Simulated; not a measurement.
# Sb_Al in AlN (P6_3mc), charge +1, part 2 of 2

Wanted: the geometry of Sb_Al at charge +1 in AlN (P6_3mc), and the states that it brings. We take a cell of 72 host atoms with 1 Al taken out and 1 Sb put in.

Plane-wave PAW DFT, r2SCAN; relaxation and single points of a defect supercell at fixed charge in a uniform background.

So far: Starting point; Geometry, r2SCAN.

### Step 3. Single point

Level of this step: plane-wave PAW DFT, r2SCAN; single point of a charged defect supercell on the structure relaxed with r2SCAN; PAW set soft_1.

The relaxed structure is kept and the sampling changed to a 2×2×2 shifted mesh. This run also reports how far each state near the gap is spread, and the spin density at the nuclei.

The sampling is now a 2×2×2 shifted mesh.

File qp1_M1.point/input.yaml:

```yaml
crystal:
  checkpoint: "../qp1_M1.relax.run"
  host: checkpoint
total_charge: 1
basis:
  ecutwfc: 500
  xc_grid: 2
hamiltonian:
  xc: r2scan
  pseudopotentials: { kind: paw, paw: { folder: soft_1 } }
kpoints:
  mp_grid: { grid: [2, 2, 2], shift: [0.5, 0.5, 0.5] }
magnetization:
  spin_polarized: true
  initial_magnetization: 1
  spin_locking: { lock_magnetization: hard }
scf:
  occupations: { method: fermi_dirac, width: 0.01 }
  max_iter: 100
output:
  forces: true
  eigenvalues: true
  charged_corrections:
    epsilon: [4.49, 4.49, 4.72]
    static_epsilon: [8.15, 8.15, 9.65]
    defect_position: [0.444444, 0.555556, 0.499602]
  eigenstates: { localisation: true }
  populations: true
  efg: {}
checkpoint:
  read: "../qp1_M1.relax.run"
  write: "../qp1_M1.point.run"
  compress: false
  write_wavefunctions: false
  write_every: 100000
```

The run is started by

```console
$ dft run input.yaml --threads 4 --pin off --max-ram 7536MiB --backend cpu --events-out ev --progress --plain --runs-dir out
```

Numbers of over 12 decimals in the logs are rounded to 6 here.

Output:

```text
[...]
crystal.checkpoint: the structure is that of <dir>, a `relax` run, at its step 11: its result, under r2scan at a charge of 1 e; 72 atoms read, 0 with a starting moment; crystal.structure_sha256 for this input is
Sb: output.efg is read without spin–orbit coupling, which moves field gradients at and beside such atoms by some per cent and up to a factor of two; PAW files take it under magnetization.noncollinear and magnetization.spin_orbit
[...]
Crystal: 72 atoms, lattice volume = 748.907 Å³
Basis set: ecut = 500 eV, 18913 PW (Γ), exchange–correlation on 144×144×150 points (8 copies of the dense FFT grid, shifted against one another)
Bands: 222, of which v1, the nominal top of the filled ones, is band 150 counted from 1 (149 counted from 0)
Symmetry: 1 space group operations
[...]
k-points: 4 of 8 (time reversal used)
[...]
Stability of the state it starts from, as read at its close in the collinear treatment: not read, because the mixer in use, unlike msr1, does not test its closes by its own steps (another_mixer); its run was given moments
Starting moments: Σ|m| = 1 μB on 72 of 72 sites; this step starts from the density that it was given
[...]
SCF iter   9: F=-39386.934947 eV  HF=-39386.934947 eV  |F-HF|=9.97e-10  |Δ(HF+E_count)|=   4.24e-8  Δρ=8.53e-7 (↑8.51e-7 ↓8.53e-7)  dr2=1.42e-8  dr2_τ=1.93e-10  dr2_m=3.67e-10  M=1.000 μB ∫|m|=1.207 μB  ethr=3.34e-11  ⟨swp⟩=8.5  Hψ=6827  notcnv=0
SCF 1 converged in 9 iterations: F = -39386.934947 eV  dr2 = 1.42e-8
[...]
this state was not tested for a lower state beside it, because the mixer in use, unlike msr1, does not test its closes by its own steps (another_mixer; see scf.mixing.algorithm and scf.lower_state_search)
SCF converged after 9 iterations
Magnetization: 1.0000 μB (150.0000 up, 149.0000 down)
Absolute magnetization: 1.1906 μB (∫|ρ↑−ρ↓|, with the PAW one-centre terms)
[...]
Per-site moments (μB) at R_I (Å): [(0.000122379, 0.775199), (-0.000919049, 0.771765), (0.0027029, 0.777171), [... 69 left out ...]
Free energy (F): -39386.934947 eV
[...]
Internal energy: -39386.934947 eV  (E = F + TS)
E sigma→0 (E₀):  -39386.934947 eV
Fermi energy:    10.444791 (↑ 10.951706, ↓ 8.965292) eV
[...]
--- Forces (eV/Å), atoms counted from 1 ---
  atom   1  Al     0.02115324    -0.01793467    -0.02394844
  atom   2  Al    -0.07771070     0.00820632    -0.04918728
  [... 8 atoms left out ...]
  atom  11  N      0.05296737     0.01398806     0.02103350
  [... 14 atoms left out ...]
  atom  26  Al    -0.00780807     0.00329832    -0.03019178
  [... 7 atoms left out ...]
  atom  34  Sb     0.00899199     0.08236050    -0.05349699
  atom  35  N      0.02864391    -0.05334155     0.04455046
  atom  36  N     -0.04108723     0.02437107     0.01742518
  [... 3 atoms left out ...]
  atom  40  N     -0.03627749    -0.01668018     0.02643270
  atom  41  Al     0.02569423    -0.01449653    -0.01046840
  atom  42  Al    -0.02229528     0.01213603    -0.03067078
  atom  43  N     -0.00577462    -0.06612054     0.01770374
  [... 22 atoms left out ...]
  atom  66  Al    -0.03739335     0.04018850    -0.03542188
  [... 6 atoms left out ...]
  max |Σ_I F_I| component: 6.27e-3 eV/Å
--- PAW observables at the nuclei: V_zz in 10²¹ V/m², potentials from the cell's mean, atoms counted from 1 ---
  [... 20 lines on atoms farther from the defect left out ...]
  atom  11  N  V_zz =    +3.237813   η = 0.0555   by run symmetry: allowed
            electrostatic potential = -516.644289 V   contact ρ = 1412.994578 e/Å³   contact ρ_s (e/Å³): all electrons +1.343666, valence +1.556906
  [... 28 lines on atoms farther from the defect left out ...]
  atom  26  Al V_zz =    -0.904133   η = 0.7656   by run symmetry: allowed
[...]
atom  34  Sb V_zz =    +5.196446   η = 0.6759   by run symmetry: allowed
[...]
atom  35  N  V_zz =    +3.367260   η = 0.0419   by run symmetry: allowed
[...]
atom  36  N  V_zz =    -0.155764   η = 0.8737   by run symmetry: allowed
[...]
atom  40  N  V_zz =    +2.949837   η = 0.1777   by run symmetry: allowed
[...]
atom  41  Al V_zz =    +2.020387   η = 0.2166   by run symmetry: allowed
[...]
atom  42  Al V_zz =    +1.058189   η = 0.7266   by run symmetry: allowed
[...]
atom  43  N  V_zz =    +4.443201   η = 0.0475   by run symmetry: allowed
[...]
atom  66  Al V_zz =    +1.114468   η = 0.7365   by run symmetry: allowed
[...]
F Makov-Payne    = n/a  (the rows are of the electrons' constant alone; dft place-levels tells what screens the charge)
[...]
--- Band table (eV; the first three rows and the last of 8) ---
[...]
[... further k-points left out ...]
--- Löwdin populations: 72 sites ---
  site symbol       q [e]    m [muB]
     0     Al      1.8526     0.0003
     1     Al      1.8826     0.0033
  [... 8 atoms left out ...]
    10      N      6.0067     0.2167
  [... 14 atoms left out ...]
    25     Al      1.8810     0.0036
  [... 7 atoms left out ...]
    33     Sb     13.3606     0.2282
    34      N      6.0067     0.1871
    35      N      6.0659    -0.0029
  [... 3 atoms left out ...]
    39      N      6.0089     0.2269
    40     Al      1.8630     0.0020
    41     Al      1.8674     0.0015
    42      N      5.9938     0.0316
  [... 22 atoms left out ...]
    65     Al      1.8670     0.0019
  [... 6 atoms left out ...]
  spilling = 0.008179 (of n_electrons = 299.000000)
```

Run time: 99 s. Hardware: 4 threads of Intel Xeon Platinum 8488C (Sapphire Rapids), shared host; peak memory 4.7 GiB.

In the SCF lines HF is the Harris–Foulkes energy and dr2 the Hartree energy of the density residual, in eV; the loop may stop once dr2 is under the threshold and the program's other checks hold. Hψ counts applications of the Hamiltonian.

Under r2SCAN at a 2×2×2 shifted mesh the largest force component on this structure is 0.08 eV/Å.

States next to the filling edge at the first k-point, on the run's own zero (eigenstates.tsv). The participation number counts the atoms that a state is spread over, of 72; bands count from 0.

```csv
spin,band,energy (eV),occupation,participation,largest share on,share
down,143,6.653,1.00,41.3,N71,0.04
down,144,6.666,1.00,39.8,N55,0.05
down,145,6.840,1.00,41.9,N7,0.04
down,146,6.858,1.00,39.1,N4,0.05
down,147,6.888,1.00,37.8,N63,0.04
down,148,6.997,1.00,44.2,N24,0.04
down,149,11.003,0.00,7.1,Sb34,0.24
down,150,12.379,0.00,11.7,Sb34,0.23
down,151,12.608,0.00,13.3,Sb34,0.22
down,152,13.008,0.00,19.8,Sb34,0.17
down,153,13.292,0.00,67.0,Al1,0.03
up,144,6.651,1.00,38.7,N55,0.05
up,145,6.826,1.00,40.5,N7,0.05
up,146,6.829,1.00,40.2,N15,0.05
up,147,6.880,1.00,37.6,N63,0.05
up,148,6.983,1.00,42.7,N24,0.04
up,149,9.988,1.00,6.6,Sb34,0.25
up,150,12.005,0.00,8.8,Sb34,0.27
up,151,12.341,0.00,10.7,Sb34,0.25
up,152,12.818,0.00,12.0,Sb34,0.24
up,153,13.267,0.00,67.2,Al1,0.03
up,154,13.363,0.00,61.3,Sb34,0.04
```

Under r2SCAN at the first k-point of a 2×2×2 shifted mesh, the highest filled state is spin up, spread over 7 of 72 atoms, and the lowest empty one, 1.02 eV above it, is spin down, spread over 7 of 72 atoms.

Valence electrons by atom (Löwdin), nearest atoms first, with the excess over far atoms of the same element, which can also hold differences between inequivalent host sites (the log counts sites from 0):

```csv
atom,distance from the centre (Å),electrons,excess
Sb34,0.12,13.361,-
N43,1.93,5.994,-0.072
N35,2.09,6.007,-0.059
N11,2.13,6.007,-0.059
N40,2.16,6.009,-0.057
N36,3.07,6.066,0.000
Al41,3.12,1.863,0.009
Al66,3.13,1.867,0.013
```

The largest moments in the atoms' spheres: N40 0.18, N11 0.18, N35 0.15, Sb34 0.09, N43 0.03, N59 0.01 μB.

Isotropic hyperfine couplings from the contact spin densities (Fermi contact term with core polarisation, no dipolar part), the largest:

```csv
atom,isotope,distance from the centre (Å),contact spin density (e/Å³),A (MHz)
Sb34,121Sb,0.12,59.3,9455.4
N40,14N,2.16,1.49,71.2
N11,14N,2.13,1.34,64.3
N35,14N,2.09,1.23,59.0
N43,14N,1.93,0.382,18.3
Al2,27Al,3.16,-0.0564,-9.7
Al13,27Al,3.16,-0.0545,-9.4
Al37,27Al,3.16,-0.0538,-9.3
Al26,27Al,3.15,-0.0512,-8.8
N59,14N,4.77,0.0941,4.5
```

From the caveats of place-levels on the r2SCAN run of this state at a 2×2×2 shifted mesh, each cut to its opening words:

- charge +1 (1 μB): its displacements don't fall off away from the defect: farther atoms stand 0.02 Å off the host's places
- charge +1 (1 μB): flagged: stability check not made

### Step 4. What came out

| Property | Result |
| --- | --- |
| charge | +1 |
| total moment | 1.00 μB, locked in the input |
| energy gained in the first finished relaxation of this state as set up | 4.16 eV, from the randomly displaced start |
| largest displacement from the ideal sites | 0.27 Å |
| neighbours of Sb34 | N 2.05, N 2.07, N 2.08, N 2.13, Al 3.05, Al 3.06, Al 3.09, Al 3.10, N 3.10 Å |
| move of Sb34 off its site | 0.12 Å |
| highest filled state at the first k-point | spin up, spread over 7 of 72 atoms |
| lowest empty state at the first k-point | 1.02 eV above it, spin down, spread over 7 of 72 atoms |
| largest moment in an atom's sphere | 0.18 μB on N40; 1 other comes within a tenth of that |
| largest contact hyperfine coupling | 9455 MHz (121Sb, Sb34) |

At charge +1 the cell relaxes by 4.16 eV from its start (a figure that depends in part on that start) in its first finished relaxation; after the last one (r2SCAN) atoms stand up to 0.27 Å from the ideal sites; at the first k-point the highest filled state is spread over 7 of 72 atoms and the lowest empty one lies 1.02 eV above it. place-levels (r2SCAN) holds charge +1 at 1 μB, and puts (+2/+1) at 2.58 eV (no change of the lowest state) and (+1/0) at 2.58 eV (no change of the lowest state) above the valence top, with a gap of 4.88 eV. The energy fell by 4.157 eV from the randomly displaced start; against the sites as typed, N40 ends farthest off, by 0.27 Å, once the mean shift is taken out. Against a neutral run at the same places, place-levels reads the difference in charge as narrow (1.21 Å where it is widest against the cell, wide from 1.40 Å); the carrier so read can be that of either run. What this leaves open: r2SCAN makes the gap too small and tends to spread out bound carriers; spin–orbit coupling, which can matter with heavy atoms, is left out.

[Logs are printed without paths, hosts, clocks, repeated set-up lines and the standing remarks that a program may print on its own settings, such as how far it seeks lower states.]

[Hosts, paths, dates, database ids (printed as entryN), source tags and the programs' standing remarks are cut or masked in the printed files.]

[A defect's name tells the site on which it was built; relaxed atoms can leave that site.]

[For some hosts the program warned that the k-mesh of the response run may be too coarse for force constants and the static dielectric constant; such warnings are not shown here.]
